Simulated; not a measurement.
## Collinear magnetic orders of NdMnAsO: cost of one run

PBE with U = 6 eV on Nd f; plane-wave spin-polarised DFT, collinear, default PAW files, self-consistent single point. The cell holds 8 atoms.

The same order again, its shells started from the orbital state of the lowest run.

The input, input.yaml:

```yaml
crystal:
  lattice:
    - [4.158591, 0.0, 0.0]
    - [0.0, 4.158591, 0.0]
    - [0.0, 0.0, 9.159146]
  atoms:
    - { symbol: Nd, position: [0.0, 0.5, 0.876176], spin: 3.0 }
    - { symbol: Nd, position: [0.5, 0.0, 0.123824], spin: 3.0 }
    - { symbol: Mn, position: [0.5, 0.5, 0.5], spin: 3.5 }
    - { symbol: Mn, position: [0.0, 0.0, 0.5], spin: 3.5 }
    - { symbol: As, position: [0.0, 0.5, 0.318588] }
    - { symbol: As, position: [0.5, 0.0, 0.681412] }
    - { symbol: O, position: [0.5, 0.5, 0.0] }
    - { symbol: O, position: [0.0, 0.0, 0.0] }
magnetization:
  spin_polarized: true
kpoints:
  mp_grid: { grid: [8, 8, 4] }
hamiltonian:
  xc: pbe
  hubbard:
    occupation_matrices:
      a0_more:
        matrix:
          - [0.2887, 0.0005, 0.0022, -0.0006, 0.4394, -0.0012, -0.0013]
          - [0.0005, 0.559, 0.4234, -0.003, -0.0032, -0.2123, -0.1209]
          - [0.0022, 0.4234, 0.5628, -0.0013, 0.0017, 0.1193, 0.2122]
          - [-0.0006, -0.003, -0.0013, 0.0245, -0.0022, 0.0019, 0.0011]
          - [0.4394, -0.0032, 0.0017, -0.0022, 0.7186, 0.0006, -0.0013]
          - [-0.0012, -0.2123, 0.1193, 0.0019, 0.0006, 0.443, 0.4195]
          - [-0.0013, -0.1209, 0.2122, 0.0011, -0.0013, 0.4195, 0.4452]
      a0_less:
        matrix:
          - [0.0096, 0.0, 0.0003, -0.0005, -0.0006, 0.0, -0.0004]
          - [0.0, 0.007, -0.0003, 0.0001, 0.0001, -0.0019, 0.0002]
          - [0.0003, -0.0003, 0.007, -0.0002, 0.0, -0.0001, 0.0018]
          - [-0.0005, 0.0001, -0.0002, 0.0195, 0.0, 0.0, 0.0003]
          - [-0.0006, 0.0001, 0.0, 0.0, 0.0099, 0.0, 0.0]
          - [0.0, -0.0019, -0.0001, 0.0, 0.0, 0.0118, -0.0006]
          - [-0.0004, 0.0002, 0.0018, 0.0003, 0.0, -0.0006, 0.0119]
      a1_more:
        matrix:
          - [0.2887, 0.0005, 0.0022, -0.0006, 0.4394, -0.0012, -0.0013]
          - [0.0005, 0.559, 0.4234, -0.003, -0.0032, -0.2123, -0.1209]
          - [0.0022, 0.4234, 0.5628, -0.0013, 0.0017, 0.1193, 0.2122]
          - [-0.0006, -0.003, -0.0013, 0.0245, -0.0022, 0.0019, 0.0011]
          - [0.4394, -0.0032, 0.0017, -0.0022, 0.7186, 0.0006, -0.0013]
          - [-0.0012, -0.2123, 0.1193, 0.0019, 0.0006, 0.443, 0.4195]
          - [-0.0013, -0.1209, 0.2122, 0.0011, -0.0013, 0.4195, 0.4452]
      a1_less:
        matrix:
          - [0.0096, 0.0, 0.0003, -0.0005, -0.0006, 0.0, -0.0004]
          - [0.0, 0.007, -0.0003, 0.0001, 0.0001, -0.0019, 0.0002]
          - [0.0003, -0.0003, 0.007, -0.0002, 0.0, -0.0001, 0.0018]
          - [-0.0005, 0.0001, -0.0002, 0.0195, 0.0, 0.0, 0.0003]
          - [-0.0006, 0.0001, 0.0, 0.0, 0.0099, 0.0, 0.0]
          - [0.0, -0.0019, -0.0001, 0.0, 0.0, 0.0118, -0.0006]
          - [-0.0004, 0.0002, 0.0018, 0.0003, 0.0, -0.0006, 0.0119]
    sites:
      - { site: 0, l: f, u_eff: 6.0, starting_ns: [{ spin: up, occupation_matrix: a0_more }, { spin: down, occupation_matrix: a0_less }] }
      - { site: 1, l: f, u_eff: 6.0, starting_ns: [{ spin: up, occupation_matrix: a1_more }, { spin: down, occupation_matrix: a1_less }] }
scf:
  occupations: { method: fermi_dirac, width: 0.1 }
  lower_state_search: "off"
checkpoint:
  write: ground.run
  compress: false
  write_wavefunctions: false
  write_every: 100000
```

On the command line:

```bash
dft run input.yaml --threads 4 --pin off --max-ram 8192MiB --backend cpu --events-out ev --progress --plain --runs-dir out
```

The cutoff in use is 420 eV. For reference, a run of the same kind (16 atoms, 82 k-points, 136 bands, 6,139 plane waves and two spins; 38 SCF cycles) took 5.1 min and 5.3 GiB on the same hardware.

In doubt: a part-filled 4f shell, where there is one, can sit in one of many states, so energies may not be the lowest and differences between runs may mislead.

Q: Estimate wall time and peak memory on 4 threads of Arm Neoverse V1, shared host.

A cutoff of 420 eV is a sphere of radius 10.5 Å⁻¹, so a cell of 158 Å³ holds about V·G³/6π² = 3,096 plane waves. Symmetry cuts the 8×8×4 mesh from 256 to 132 points. The run has 132 k-points, 68 bands, 3,055 plane waves and two spins. Taking the work of a cycle as k-points × spins × bands × plane waves, that is 0.4 times the reference, or 2.1 min at the reference's 38 cycles. The run needed 29 SCF cycles, which makes it about 94 s. One copy of the wavefunctions takes 0.82 GiB at 16 bytes a coefficient, against 2 GiB in the reference; grids, projectors and work arrays come on top. Measured: about 2.8 min, with a peak of 2.4 GiB. The run took longer than this simple count says.

[Logs and program files are shortened in this print: banners, set-up blocks, solver, clock and traceback lines can be left out without a mark of their own.]

[Logs are printed without paths, hosts, clocks, repeated set-up lines and the standing remarks that a program may print on its own settings, such as how far it seeks lower states.]

[Hosts, paths, dates, database ids (printed as entryN), source tags and the programs' standing remarks are cut or masked in the printed files.]

[Where a cell is said to come from a database of computed structures, the database is the Materials Project.]
